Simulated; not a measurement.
# CrGe: which magnetic order is lowest

Aim: find out whether CrGe carries moments, and which collinear order costs least.

Calculated with an electronic-structure code; PBEsol; plane-wave spin-polarised DFT, collinear, default PAW files, self-consistent single point.

### Step 1. Starting point

It takes space group P2_13 (No. 198, cubic). The conventional cell has a = 4.768 Å, b = 4.768 Å, c = 4.768 Å, α = 90.00°, β = 90.00°, γ = 90.00°. Cr has 7 Ge at 2.41 to 2.66 Å nearest. Ge has 7 Cr at 2.41 to 2.66 Å nearest. Farther neighbours are not listed.

Structure file:

```cif
data_structure
_symmetry_space_group_name_H-M 'P2_13'
_symmetry_Int_Tables_number 198
_cell_length_a 4.7675
_cell_length_b 4.7675
_cell_length_c 4.7675
_cell_angle_alpha 90.000
_cell_angle_beta 90.000
_cell_angle_gamma 90.000
_cell_volume 108.36
loop_
_atom_site_label
_atom_site_type_symbol
_atom_site_symmetry_multiplicity
_atom_site_Wyckoff_symbol
_atom_site_fract_x
_atom_site_fract_y
_atom_site_fract_z
_atom_site_occupancy
Cr1 Cr 4 a 0.13713 0.13713 0.13713 1
Ge1 Ge 4 a 0.84488 0.84488 0.84488 1
```

### Step 2. Order 1, typed as ferro ++++

The density is converged from the given moments; the state reached depends on that start.

All moments start parallel, the simplest order.

input.yaml

```yaml
crystal:
  lattice:
    - [4.767543, 0.0, 0.0]
    - [0.0, 4.767543, 0.0]
    - [0.0, 0.0, 4.767543]
  atoms:
    - { symbol: Cr, position: [0.13713, 0.13713, 0.13713], spin: 2.5 }
    - { symbol: Cr, position: [0.36287, 0.86287, 0.63713], spin: 2.5 }
    - { symbol: Cr, position: [0.63713, 0.36287, 0.86287], spin: 2.5 }
    - { symbol: Cr, position: [0.86287, 0.63713, 0.36287], spin: 2.5 }
    - { symbol: Ge, position: [0.844875, 0.844875, 0.844875] }
    - { symbol: Ge, position: [0.655125, 0.155125, 0.344875] }
    - { symbol: Ge, position: [0.344875, 0.655125, 0.155125] }
    - { symbol: Ge, position: [0.155125, 0.344875, 0.655125] }
magnetization:
  spin_polarized: true
kpoints:
  mp_grid: { grid: [8, 8, 8] }
hamiltonian:
  xc: pbesol
scf:
  occupations: { method: fermi_dirac, width: 0.1 }
  lower_state_search: "off"
checkpoint:
  write: ground.run
  compress: false
  write_wavefunctions: false
  write_every: 100000
```

On the command line:

```
> dft run input.yaml --threads 4 --pin off --max-ram 8192MiB --backend cpu --events-out ev --progress --plain --runs-dir out
```

Numbers of over 12 decimals in the logs are rounded to 6 here.

The program printed:

```text
Engine: dft, aarch64-unknown-linux-gnu
Pseudopotentials: kind: paw
Pseudopotential: Cr, paw, valence charge 14, recommended cutoff 420 eV (normal), Cr.paw
Pseudopotential: Ge, paw, valence charge 14, recommended cutoff 420 eV (normal), Ge.paw
Functional definition: PBEsol
  exchange = pbesol_x
  correlation = pbesol_c
Crystal: 8 atoms, lattice volume = 108.364 Å³
Basis set: ecut = 420 eV, 2103 PW (Γ)
Bands: 74, of which v1, the nominal top of the filled ones, is band 56 counted from 1 (55 counted from 0)
Symmetry: 12 space group operations
Space group: P213 (ITA 198), of the structure as read, at distance tolerance 4.8e-5 Å
Magnetic group: BNS 198.9 (UNI 1511), of the structure as read, at distance tolerance 4.8e-5 Å
k-points: 45 of 512 (time reversal used)
Non-local potential: Cr, projectors of the file, l = 0: 3, l = 1: 2, l = 2: 3, l = 3: 1
Non-local potential: Ge, projectors of the file, l = 0: 2, l = 1: 2, l = 2: 3, l = 3: 1
PAW form: soft (Blöchl's): semilocal exchange-correlation on the pseudo side does not see the compensation charge
PAW frozen core: Cr, regenerated for the run's functional, and the local potential with it (the file was generated under x = pbe(κ = 0.804, μ = 0.219515), c = pbe(β = 0.066725))
PAW frozen core: Ge, regenerated for the run's functional, and the local potential with it (the file was generated under x = pbe(κ = 0.804, μ = 0.219515), c = pbe(β = 0.066725))
PAW one-centre angular grid: Cr, 590 points (default); XC on 64 Gauss nodes
PAW one-centre angular grid: Ge, 590 points (default); XC on 64 Gauss nodes
Initial density: superposition of atomic densities (chi_scale 0.1, normalization cell)
Starting moments: Σ|m| = 10 μB on 4 of 8 sites
Initial wavefunctions: pseudopotential atomic-orbital guess
Functional: x = pbesol(κ = 0.804, μ = 0.123457), c = pbesol(β = 0.046)
SCF iter   1: F=—  HF=-30417.945967 eV  |F-HF|=—  |Δ(HF+E_count)|=         —  Δρ=1.89e-1 (↑1.89e-1 ↓3.74e-2)  dr2=4.58e1  dr2_m=8.58e0  M=4.551 μB ∫|m|=5.245 μB  β_m=0.30  ethr=3.10e-3  ⟨swp⟩=5.7  Hψ=21477  notcnv=0  defer=10
preconditioner: auto → Kerker (q_TF=auto, 2.743 Å⁻¹)  [metal: Δε(μ)=0.001 eV  Ē_g=18.171 eV  σ=0.100 eV  W_gap=0.00  n_scr=32 (ndim 8)  ℏωp=31.9 eV  f_vac=0.000  D(μ)=5.92/eV (n_scr^D=56)]
spin=Collinear: Kerker preconditioning applied to the charge; magnetization (m = ρ↑ − ρ↓) channel mixes plain (no charge-response kernel on spin).
SCF iter   2: F=—  HF=-30411.403240 eV  |F-HF|=—  |Δ(HF+E_count)|=    6.54e0  Δρ=7.03e-2 (↑7.03e-2 ↓3.59e-2)  dr2=3.78e0  dr2_m=2.27e0  M=5.335 μB ∫|m|=6.121 μB  β_m=0.30  ethr=3.10e-3  ⟨swp⟩=3.0  Hψ=14748  notcnv=0  defer=340
SCF iter   3: F=—  HF=-30410.962664 eV  |F-HF|=—  |Δ(HF+E_count)|=   4.41e-1  Δρ=3.56e-2 (↑3.34e-2 ↓3.56e-2)  dr2=5.36e-1  dr2_m=9.88e-1  M=5.403 μB ∫|m|=6.199 μB  β_m=0.30  ethr=3.10e-3  ⟨swp⟩=2.1  Hψ=8861  notcnv=0  defer=326
SCF iter   4: F=—  HF=-30410.944108 eV  |F-HF|=—  |Δ(HF+E_count)|=   1.86e-2  Δρ=2.92e-2 (↑2.92e-2 ↓2.51e-2)  dr2=2.64e-2  dr2_m=7.27e-1  M=5.105 μB ∫|m|=5.901 μB  β_m=0.30  ethr=4.79e-4  ⟨swp⟩=2.1  Hψ=12579  notcnv=0  defer=295
SCF iter   5: F=—  HF=-30411.011154 eV  |F-HF|=—  |Δ(HF+E_count)|=   6.70e-2  Δρ=2.31e-2 (↑1.87e-2 ↓2.31e-2)  dr2=5.88e-2  dr2_m=4.30e-1  M=4.984 μB ∫|m|=5.772 μB  β_m=0.30  ethr=2.36e-5  ⟨swp⟩=2.0  Hψ=12376  notcnv=0  defer=295
SCF iter   6: F=—  HF=-30411.038260 eV  |F-HF|=—  |Δ(HF+E_count)|=   2.71e-2  Δρ=1.92e-2 (↑1.92e-2 ↓1.70e-2)  dr2=4.80e-3  dr2_m=3.25e-1  M=4.782 μB ∫|m|=5.554 μB  β_m=0.30  ethr=2.36e-5  ⟨swp⟩=2.0  Hψ=10246  notcnv=0  defer=295
Mixer restart at iter 6: flushing history
spin-set hold released at iteration 6 (site moments contracting): the magnetisation degrees of freedom join the quasi-Newton model from the next iteration; the mixer history was flushed
SCF iter   7: F=—  HF=-30411.074953 eV  |F-HF|=—  |Δ(HF+E_count)|=   3.67e-2  Δρ=1.57e-2 (↑1.57e-2 ↓1.46e-2)  dr2=1.89e-3  dr2_m=2.28e-1  M=4.639 μB ∫|m|=5.393 μB  β_m=0.45  ethr=4.28e-6  ⟨swp⟩=2.0  Hψ=11073  notcnv=0  defer=295
SCF iter   8: F=—  HF=-30411.156395 eV  |F-HF|=—  |Δ(HF+E_count)|=   8.14e-2  Δρ=8.77e-3 (↑8.77e-3 ↓5.46e-3)  dr2=1.18e-2  dr2_m=4.98e-2  M=4.077 μB ∫|m|=4.733 μB  β_m=0.62  ethr=1.69e-6  ⟨swp⟩=2.7  Hψ=12449  notcnv=0  defer=295
SCF iter   9: F=—  HF=-30411.176856 eV  |F-HF|=—  |Δ(HF+E_count)|=   2.05e-2  Δρ=2.45e-3 (↑1.47e-3 ↓2.45e-3)  dr2=3.89e-3  dr2_m=2.94e-3  M=3.666 μB ∫|m|=4.228 μB  β_m=0.75  ethr=1.69e-6  ⟨swp⟩=2.5  Hψ=13869  notcnv=0  defer=243
SCF iter  10: F=—  HF=-30411.182874 eV  |F-HF|=—  |Δ(HF+E_count)|=   6.02e-3  Δρ=1.53e-3 (↑1.53e-3 ↓1.00e-3)  dr2=6.26e-4  dr2_m=1.51e-3  M=3.484 μB ∫|m|=3.991 μB  β_m=0.81  ethr=1.69e-6  ⟨swp⟩=2.0  Hψ=11510  notcnv=0  defer=233
SCF iter  11: F=—  HF=-30411.185118 eV  |F-HF|=—  |Δ(HF+E_count)|=   2.24e-3  Δρ=6.20e-4 (↑3.29e-4 ↓6.20e-4)  dr2=2.72e-4  dr2_m=1.78e-4  M=3.322 μB ∫|m|=3.786 μB  β_m=0.78  ethr=5.59e-7  ⟨swp⟩=2.3  Hψ=11807  notcnv=0  defer=233
SCF iter  12: F=—  HF=-30411.185313 eV  |F-HF|=—  |Δ(HF+E_count)|=   1.95e-4  Δρ=1.94e-4 (↑1.56e-4 ↓1.94e-4)  dr2=7.88e-6  dr2_m=2.92e-5  M=3.251 μB ∫|m|=3.698 μB  β_m=0.89  ethr=2.43e-7  ⟨swp⟩=2.0  Hψ=10098  notcnv=0  defer=233
SCF iter  13: F=—  HF=-30411.185388 eV  |F-HF|=—  |Δ(HF+E_count)|=   7.49e-5  Δρ=8.53e-5 (↑8.53e-5 ↓7.00e-5)  dr2=2.52e-5  dr2_m=7.85e-7  M=3.213 μB ∫|m|=3.653 μB  β_m=0.94  ethr=7.03e-9  ⟨swp⟩=2.6  Hψ=12140  notcnv=0  defer=233
SCF iter  14: F=—  HF=-30411.185385 eV  |F-HF|=—  |Δ(HF+E_count)|=   2.94e-6  Δρ=1.51e-5 (↑1.51e-5 ↓6.86e-6)  dr2=1.15e-7  dr2_m=9.03e-8  M=3.211 μB ∫|m|=3.652 μB  β_m=0.97  ethr=7.03e-9  ⟨swp⟩=2.2  Hψ=10698  notcnv=0  defer=233
SCF iter  15: F=—  HF=-30411.185385 eV  |F-HF|=—  |Δ(HF+E_count)|=   1.05e-7  Δρ=7.79e-6 (↑7.79e-6 ↓3.75e-6)  dr2=1.05e-7  dr2_m=9.20e-9  M=3.212 μB ∫|m|=3.653 μB  β_m=0.99  ethr=8.93e-11  ⟨swp⟩=2.4  Hψ=12202  notcnv=0
SCF iter  16: F=-30411.185385 eV  HF=-30411.185385 eV  |F-HF|=2.88e-9  |Δ(HF+E_count)|=   1.36e-8  Δρ=3.25e-6 (↑3.25e-6 ↓2.01e-6)  dr2=4.43e-9  dr2_m=5.29e-9  M=3.212 μB ∫|m|=3.653 μB  ethr=8.93e-11  ⟨swp⟩=2.0  Hψ=12112  notcnv=0
SCF 1 converged in 16 iterations: F = -30411.185385 eV  dr2 = 4.43e-9
  greatest PAW one-centre occupation: 1.000 electrons in one spin orbital (limit 2), on the Cr atom at site 2 (counted from 0), in its partial waves of l = 0
SCF converged after 16 iterations
Magnetization: 3.2125 μB (57.6062 up, 54.3938 down)
Absolute magnetization: 3.6492 μB (∫|ρ↑−ρ↓|, with the PAW one-centre terms)
Spin contamination: 0.0475 ħ² per cell (⟨S²⟩ above its minimum at these occupations)
Per-site moments (μB) at R_I (Å): [(0.786358, 0.995500), (0.786358, 0.995500), (0.786358, 0.995500), (0.786358, 0.995500), (-0.032464, 0.995500), (-0.032464, 0.995500), (-0.032464, 0.995500), (-0.032464, 0.995500)]
Free energy (F): -30411.185385 eV
Harris-Foulkes:  -30411.185385 eV  (|F-HF|=2.88e-9)
Internal energy: -30410.925440 eV  (E = F + TS)
E sigma→0 (E₀):  -30411.055413 eV
Entropy (-TS):   -0.259945 eV (-32.493 meV/atom)
Fermi energy:    15.973563 eV
--- Per-component energies (eV) ---
  E_band       = -917.837179
  E_kinetic    = 1827.968113
  E_local      = -12835.433824  (includes V_loc(G=0)·N_el)
  E_nonlocal   = 2007.257403
  E_hartree    = 5637.400424
  E_xc         = -859.572598
  E_vxc        = -976.231317  (∫ρ·V_xc dr)
  E_paw        = -12590.129803  (= ΣΔE_a)
  E_vpaw       = -2216.198415  (= ΣTr[D̂ρ^β])
  E_aug_tail   = 0.002777  (compensation charges beyond the density's cutoff)
  E_ewald      = -13602.729675
  E_core_change = 4.311743  (= ΣΔE_core)
  E_smearing   = -0.259945  (= −TS)
  E_closure    = 0.000000  (closes the sum)
  Σ components = -30411.185385   (vs F -30411.185385, Δ=0.00e0)
```

Run time: 26 s. Hardware: 4 threads of Arm Neoverse V2, shared host; peak memory 0.78 GiB.

In the SCF lines HF is the Harris–Foulkes energy and dr2 the Hartree energy of the density residual, in eV; the loop may stop once dr2 is under the threshold and the program's other checks hold. Hψ counts applications of the Hamiltonian.

Site moment by atom:

```csv
atom,site moment (μB)
Cr1,0.786
Cr2,0.786
Cr3,0.786
Cr4,0.786
Ge5,-0.032
Ge6,-0.032
Ge7,-0.032
Ge8,-0.032
```

The run ends ferromagnetic, with moments up to 0.786 μB.

### Step 3. Run 2 (antiferro ++−−)

Now an order with opposed moments, at the same cutoff and smearing.

input.yaml: that of step 2 with these lines changed.

```diff
@@ -8,4 +8,4 @@
     - { symbol: Cr, position: [0.36287, 0.86287, 0.63713], spin: 2.5 }
-    - { symbol: Cr, position: [0.63713, 0.36287, 0.86287], spin: 2.5 }
-    - { symbol: Cr, position: [0.86287, 0.63713, 0.36287], spin: 2.5 }
+    - { symbol: Cr, position: [0.63713, 0.36287, 0.86287], spin: -2.5 }
+    - { symbol: Cr, position: [0.86287, 0.63713, 0.36287], spin: -2.5 }
     - { symbol: Ge, position: [0.844875, 0.844875, 0.844875] }
```

The program printed:

```text
[...]
Crystal: 8 atoms, lattice volume = 108.364 Å³
Basis set: ecut = 420 eV, 2103 PW (Γ)
Bands: 74, of which v1, the nominal top of the filled ones, is band 56 counted from 1 (55 counted from 0)
Symmetry: 2 space group operations
[...]
k-points: 170 of 512 (time reversal used)
[...]
Starting moments: Σ|m| = 10 μB on 4 of 8 sites
Starting magnetic order: altermagnet, d-wave, planar spin-momentum locking; spin-degenerate planes through Γ normal to [0 1 0], [1 0 0] of the run's lattice
[...]
SCF iter   1: F=—  HF=-30418.140495 eV  |F-HF|=—  |Δ(HF+E_count)|=         —  Δρ=1.31e-1 (↑1.31e-1 ↓1.31e-1)  dr2=4.50e1  dr2_m=7.43e0  M=-0.000 μB ∫|m|=5.702 μB  β_m=0.30  ethr=3.10e-3  ⟨swp⟩=4.6  Hψ=77535  notcnv=0  defer=297
[...]
SCF iter  18: F=-30411.150091 eV  HF=-30411.150091 eV  |F-HF|=9.47e-9  |Δ(HF+E_count)|=   1.45e-8  Δρ=2.19e-6 (↑2.19e-6 ↓1.23e-6)  dr2=8.10e-9  dr2_m=1.04e-9  M=-0.002 μB ∫|m|=3.358 μB  ethr=3.33e-11  ⟨swp⟩=1.0  Hψ=70478  notcnv=0
SCF 1 converged in 18 iterations: F = -30411.150091 eV  dr2 = 8.10e-9
[...]
SCF converged after 18 iterations
Magnetization: -0.0020 μB (55.9990 up, 56.0010 down)
Absolute magnetization: 3.3615 μB (∫|ρ↑−ρ↓|, with the PAW one-centre terms)
[...]
Per-site moments (μB) at R_I (Å): [(0.719107, 0.995500), (0.719107, 0.995500), (-0.720080, 0.995500), (-0.720080, 0.995500), (0.00080109, 0.995500), (0.00080109, 0.995500), (-0.000765861, 0.995500), (-0.000765861, 0.995500)]
Free energy (F): -30411.150091 eV
[...]
Internal energy: -30410.851206 eV  (E = F + TS)
E sigma→0 (E₀):  -30411.000649 eV
Entropy (-TS):   -0.298885 eV (-37.361 meV/atom)
Fermi energy:    16.023877 eV
[...]
```

Wall time 1.9 min (4 threads); peak memory 1.9 GiB.

Site moment by atom:

```csv
atom,site moment (μB)
Cr1,0.719
Cr2,0.719
Cr3,-0.720
Cr4,-0.720
Ge5,0.001
Ge6,0.001
Ge7,-0.001
Ge8,-0.001
```

The run ends antiferromagnetic, with moments up to 0.720 μB, 4.41 meV an atom above the first run in free energy.

### Step 4. Start 3: antiferro q=(0,0,1/2) +−+−−++−

Wavevectors q are in fractions of the reciprocal vectors of the first cell as typed.

The cell is doubled to 16 atoms to hold this order.

input.yaml

```yaml
crystal:
  lattice:
    - [4.767543, 0.0, 0.0]
    - [0.0, 4.767543, 0.0]
    - [0.0, 0.0, 9.535086]
  atoms:
    - { symbol: Cr, position: [0.13713, 0.13713, 0.068565], spin: 2.5 }
    - { symbol: Cr, position: [0.13713, 0.13713, 0.568565], spin: -2.5 }
    - { symbol: Cr, position: [0.36287, 0.86287, 0.318565], spin: 2.5 }
    - { symbol: Cr, position: [0.36287, 0.86287, 0.818565], spin: -2.5 }
    - { symbol: Cr, position: [0.63713, 0.36287, 0.431435], spin: -2.5 }
    - { symbol: Cr, position: [0.63713, 0.36287, 0.931435], spin: 2.5 }
    - { symbol: Cr, position: [0.86287, 0.63713, 0.181435], spin: 2.5 }
    - { symbol: Cr, position: [0.86287, 0.63713, 0.681435], spin: -2.5 }
    - { symbol: Ge, position: [0.844875, 0.844875, 0.4224375] }
    - { symbol: Ge, position: [0.844875, 0.844875, 0.9224375] }
    - { symbol: Ge, position: [0.655125, 0.155125, 0.1724375] }
    - { symbol: Ge, position: [0.655125, 0.155125, 0.6724375] }
    - { symbol: Ge, position: [0.344875, 0.655125, 0.0775625] }
    - { symbol: Ge, position: [0.344875, 0.655125, 0.5775625] }
    - { symbol: Ge, position: [0.155125, 0.344875, 0.3275625] }
    - { symbol: Ge, position: [0.155125, 0.344875, 0.8275625] }
magnetization:
  spin_polarized: true
kpoints:
  mp_grid: { grid: [8, 8, 4] }
hamiltonian:
  xc: pbesol
scf:
  occupations: { method: fermi_dirac, width: 0.1 }
  lower_state_search: "off"
checkpoint:
  write: ground.run
  compress: false
  write_wavefunctions: false
  write_every: 100000
```

The program printed:

```text
[...]
Crystal: 16 atoms, lattice volume = 216.727 Å³
Basis set: ecut = 420 eV, 4207 PW (Γ)
Bands: 147, of which v1, the nominal top of the filled ones, is band 112 counted from 1 (111 counted from 0)
Symmetry: 2 space group operations
[...]
k-points: 90 of 256 (time reversal used)
[...]
Starting moments: Σ|m| = 20 μB on 8 of 16 sites
[...]
Free energy (F): -60822.357301 eV
[...]
Internal energy: -60821.820952 eV  (E = F + TS)
E sigma→0 (E₀):  -60822.089127 eV
Entropy (-TS):   -0.536349 eV (-33.522 meV/atom)
Fermi energy:    16.009129 eV
[...]
[key lines of the parts left out:]
SCF converged after 22 iterations
Magnetization: 0.0000 μB (112.0000 up, 112.0000 down)
```

It took 2.6 min on 4 threads; peak memory 3.2 GiB; 10 min of CPU time.

(Part 1 of 2 ends here.)

[Logs and program files are shortened in this print: banners, set-up blocks, solver, clock and traceback lines can be left out without a mark of their own.]

[Logs are printed without paths, hosts, clocks, repeated set-up lines and the standing remarks that a program may print on its own settings, such as how far it seeks lower states.]

[Hosts, paths, dates, database ids (printed as entryN), source tags and the programs' standing remarks are cut or masked in the printed files.]

[Where a cell is said to come from a database of computed structures, the database is the Materials Project.]
